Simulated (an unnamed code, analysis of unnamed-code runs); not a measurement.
## AlCl3 (C2/m): the host for defect calculations

Before any defect goes in: AlCl3 (C2/m) at rest, and how it screens a charge.

Method: plane-wave PAW DFT, LDA; relaxation of the host's cell and atoms, in the first sound run; inputs show where later runs differ, in the unnamed code.

This is a report of a sequence of runs, with most program output left out.

## 1. The starting structure

It takes space group C2/m (No. 12, monoclinic). The conventional cell has a = 5.956 Å, b = 10.311 Å, c = 6.292 Å, α = 90.00°, β = 107.74°, γ = 90.00°. Al has 6 Cl at 2.32 to 2.33 Å nearest. Nearest to Cl lie 2 Al at 2.33 Å. Nearest to Cl lie 2 Al at 2.32 to 2.33 Å. Farther neighbours and most contacts between anions are not listed.

## 2. Host cell relaxation

Cell and atoms are relaxed together, until forces and stress fall under their thresholds.

File cell/input.yaml:

```yaml
crystal:
  lattice:
    - [2.9781043, -5.1552724, 0.0]
    - [2.9781043, 5.1552724, 0.0]
    - [-1.9167379, 0.0, 5.99308]
  atoms:
    - { symbol: Al, position: [0.83339891, 0.16660109, 0.0] }
    - { symbol: Al, position: [0.16660109, 0.83339891, 0.0] }
    - { symbol: Cl, position: [0.7888121, 0.7888121, 0.77849366] }
    - { symbol: Cl, position: [0.2111879, 0.2111879, 0.22150634] }
    - { symbol: Cl, position: [0.57096181, 0.93030843, 0.22057693] }
    - { symbol: Cl, position: [0.06969157, 0.42903819, 0.77942307] }
    - { symbol: Cl, position: [0.42903819, 0.06969157, 0.77942307] }
    - { symbol: Cl, position: [0.93030843, 0.57096181, 0.22057693] }
basis:
  ecutwfc: 420
  xc_grid: 2
hamiltonian:
  xc: lda
kpoints:
  mp_grid: { grid: [6, 6, 5] }
scf:
  occupations: { method: fixed }
  max_iter: 100
relax:
  f_tol: 0.005
  max_steps: 60
  cell: {}
output:
  forces: true
  stress: true
checkpoint:
  write: "../cell.run"
  compress: false
  write_wavefunctions: false
  write_every: 100000
```

Started as:

```bash
$ dft run input.yaml --threads 4 --pin off --max-ram 7536MiB --backend cpu --events-out ev --progress --plain --runs-dir out
```

It took 12 s on 4 threads of Intel Xeon Platinum 8488C (Sapphire Rapids), shared host; peak memory 0.66 GiB.

The steps of the relaxation:

```tsv
step	energy less that of the first step (eV)	largest force component (eV/Å)	pressure (GPa)	volume (Å³)
1	0.0000	0.1269	-2.08	184.02
2	-0.0572	0.1969	-0.66	170.77
3	-0.0751	0.0170	0.16	169.00
4	-0.0773	0.0141	0.09	167.94
5	-0.0775	0.0038	0.00	168.04
6*	-0.0767	0.0037	0.00	168.04
```

Relaxation steps marked * repeat the geometry before them on a plane-wave basis chosen anew for their cell, so energy and pressure can jump there.

The run keeps the 4 symmetry operations that it works with, so distortions that break them were not tested.

```tsv
cell as run	before	after	change
a (Å)	5.954	5.842	-1.9 %
b (Å)	5.954	5.842	-1.9 %
c (Å)	6.292	5.990	-4.8 %
α (°)	98.76	99.08	+0.3 %
β (°)	98.76	99.08	+0.3 %
volume (Å³/atom)	23.00	21.00	-8.7 %
```

The atoms that moved most (Å, as changes of fractional coordinates times the final cell):

```tsv
atom	dx	dy	dz	length
Cl3	-0.024	0.000	-0.067	0.071
Cl4	0.024	0.000	0.067	0.071
Cl8	-0.012	0.024	0.060	0.066
Cl5	-0.012	-0.024	0.060	0.066
Cl6	0.012	-0.024	-0.060	0.066
Cl7	0.012	0.024	-0.060	0.066
```

Numbers from this step:

```
pressure : -0.002441 GPa
```

The relaxation ends with a largest force component of 0.0037 eV/Å and a pressure of 0.00 GPa.

## 3. Dielectric tensors of the host

The response to a uniform electric field gives the electronic dielectric tensor.

This step: plane-wave PAW DFPT, PBEsol; dielectric tensors, Born charges and zone-centre modes of the host (unnamed code).

File eps/input.yaml:

```yaml
crystal:
  lattice:
    - [2.9225408113, -5.0582243357, -0.0023193091]
    - [2.9225408113, 5.0582243357, -0.0023193091]
    - [-1.8856440126, 0.0, 5.6849348829]
  atoms:
    - { symbol: Al, position: [0.8334090913, 0.1665909087, 0.0] }
    - { symbol: Al, position: [0.1665909087, 0.8334090913, 0.0] }
    - { symbol: Cl, position: [0.780923039, 0.780923039, 0.7667537998] }
    - { symbol: Cl, position: [0.219076961, 0.219076961, 0.2332462002] }
    - { symbol: Cl, position: [0.5747811924, 0.9293473216, 0.2312123361] }
    - { symbol: Cl, position: [0.0706526784, 0.4252188076, 0.7687876639] }
    - { symbol: Cl, position: [0.4252188076, 0.0706526784, 0.7687876639] }
    - { symbol: Cl, position: [0.9293473216, 0.5747811924, 0.2312123361] }
basis:
  ecutwfc: 420
hamiltonian:
  xc: pbesol
kpoints:
  mp_grid: { grid: [5, 5, 4] }
scf:
  occupations: { method: fixed }
  max_iter: 100
phonons:
  method: dfpt
  dielectric: true
  rigid_motions: translations
```

The job ended after 69 s (4 threads; peak memory 1.6 GiB).

Electronic dielectric tensor:

```
 3.40  0.00 -0.01
 0.00  3.40  0.00
-0.01  0.00  3.03
```

Static dielectric tensor:

```
 6.45  0.00 -0.02
 0.00  6.46  0.00
-0.02  0.00  3.66
```

The principal values of the electronic dielectric tensor are 3.03, 3.40 and 3.40. The principal values of the static dielectric tensor are 3.66, 6.45 and 6.46.

## 4. Primitive cell on a dense mesh

A dense mesh gives the host's converged energy, against which the supercell's sampling is tested.

This step: plane-wave PAW DFT, LDA; single point of the host's primitive cell on a dense mesh (unnamed code).

dense/input.yaml, as its differences from eps/input.yaml of step 3:

```diff
@@ -16,12 +16,9 @@
   ecutwfc: 420
+  xc_grid: 2
 hamiltonian:
-  xc: pbesol
+  xc: lda
 kpoints:
-  mp_grid: { grid: [5, 5, 4] }
+  mp_grid: { grid: [6, 6, 5] }
 scf:
-  occupations: { method: fixed }
-  max_iter: 100
-phonons:
-  method: dfpt
-  dielectric: true
-  rigid_motions: translations
+  occupations: { method: fermi_dirac, width: 0.01 }
+  max_iter: 80
```

Elapsed: 1.8 s, on 4 threads; peak memory 0.6 GiB; 6.6 s of CPU time.

## 5. Self-consistent run

This step: plane-wave PAW DFT, LDA; single point of the defect-free supercell, a test of its k-points (unnamed code).

System of this step: AlCl3 (C2/m). The cell holds 64 atoms: 16 Al and 48 Cl. Its edges and angles: a = 11.684 Å, b = 11.684 Å, c = 11.979 Å, α = 99.1°, β = 99.1°, γ = 120.0°.

File pristine.sampling/input.yaml:

```yaml
crystal:
  lattice:
    - [5.8450816226, -10.1164486714, -0.0046386181]
    - [5.8450816226, 10.1164486714, -0.0046386181]
    - [-3.7712880251, 0.0, 11.3698697657]
  atoms:
    - { symbol: Al, position: [0.4167045456, 0.0832954544, 0.0] }
    - { symbol: Al, position: [0.0832954544, 0.4167045456, 0.0] }
    - { symbol: Cl, position: [0.3904615195, 0.3904615195, 0.3833768999] }
    - { symbol: Cl, position: [0.1095384805, 0.1095384805, 0.1166231001] }
    - { symbol: Cl, position: [0.2873905962, 0.4646736608, 0.115606168] }
    - { symbol: Cl, position: [0.0353263392, 0.2126094038, 0.384393832] }
    - { symbol: Cl, position: [0.2126094038, 0.0353263392, 0.384393832] }
    - { symbol: Cl, position: [0.4646736608, 0.2873905962, 0.115606168] }
[... 52 atom lines left out ...]
    - { symbol: Cl, position: [0.7873905962, 0.9646736608, 0.615606168] }
    - { symbol: Cl, position: [0.5353263392, 0.7126094038, 0.884393832] }
    - { symbol: Cl, position: [0.7126094038, 0.5353263392, 0.884393832] }
    - { symbol: Cl, position: [0.9646736608, 0.7873905962, 0.615606168] }
basis:
  ecutwfc: 420
  xc_grid: 2
hamiltonian:
  xc: lda
kpoints:
  mp_grid: { grid: [1, 1, 1] }
scf:
  occupations: { method: fermi_dirac, width: 0.01 }
  max_iter: 80
```

Wall time 2.7 s (4 threads); peak memory 1.2 GiB; 9.7 s of CPU time.

This step gave:

* energy over dense mesh: 0.004943 eV/atom

## 6. Defect free supercell relaxed from its symmetric sites

This cell, the one that will hold the defects, is built from the relaxed host. Its coarser k-points can move the atoms a little, so it is relaxed from the symmetric sites, as the reference for the test of stability.

This step: plane-wave PAW DFT, LDA; relaxation of the defect-free supercell from its symmetric sites (unnamed code).

pristine.symmetric/input.yaml, as its differences from pristine.sampling/input.yaml of step 5:

```diff
@@ -80 +80,12 @@
   max_iter: 80
+output:
+  forces: true
+relax:
+  f_tol: 0.01
+  max_steps: 60
+  escape_saddle: false
+checkpoint:
+  write: "../pristine.symmetric.run"
+  compress: false
+  write_wavefunctions: false
+  write_every: 100000
```

Wall time 5.1 s (4 threads); peak memory 1.2 GiB.

No atom moved by 0.005 Å in the relaxation.

## 7. Defect free supercell relaxed from displaced atoms

This step: plane-wave PAW DFT, LDA; relaxation of the defect-free supercell from random displacements, a test of the host's stability (unnamed code).

pristine.rattled/input.yaml, as its differences from pristine.symmetric/input.yaml of step 6:

```diff
@@ -84,6 +84,6 @@
   f_tol: 0.01
-  max_steps: 60
-  escape_saddle: false
+  max_steps: 120
+  random_displacement: { amplitude: 0.08, seed: 57 }
 checkpoint:
-  write: "../pristine.symmetric.run"
+  write: "../pristine.rattled.run"
   compress: false
```

The job ended after 12 s (4 threads; peak memory 1.3 GiB; 46 s of CPU time).

The steps of the relaxation:

```tsv
step	energy less that of the first step (eV)	largest force component (eV/Å)
1	0.0000	1.5740
2	-1.0284	1.0290
3	-1.5668	0.0273
4	-1.5668	0.0279
5	-1.5681	0.0015
```

The relaxation ends 25 meV an atom lower than the displaced start, with a largest force component of 0.0015 eV/Å.

## 8. Summary of results

- primitive cell vectors, lengths: 5.842, 5.842, 5.990 Å
- electronic dielectric constant: principal values (3.03, 3.40, 3.40)
- static dielectric constant: principal values (3.66, 6.45, 6.46)
- gap on the k-mesh of the response run (PBEsol): 5.18 eV
- supercell relaxed in its symmetry less the displaced and relaxed one: 0.000 eV
- energy an atom at the zone centre alone less that on the dense mesh: 0.005 eV

In words: Step 7: The energy fell by 1.568 eV from the randomly displaced start; against the sites as typed, Cl44 ends farthest off, by 0.01 Å, once the mean shift is taken out. The displaced cell ends within 0.01 eV of the symmetric one relaxed in its symmetry, so no lower structure shows in this supercell. The k-mesh can miss the band edges, so this gap is an upper bound at this level. All at zero temperature.

[Logs are printed without paths, hosts, clocks, repeated set-up lines and the standing remarks that a program may print on its own settings, such as how far it seeks lower states.]

[Hosts, paths, dates, database ids (printed as entryN), source tags and the programs' standing remarks are cut or masked in the printed files.]

[Runs of the host that timed out are not shown.]

[For some hosts the program warned that the k-mesh of the response run may be too coarse for force constants and the static dielectric constant; such warnings are not always shown.]
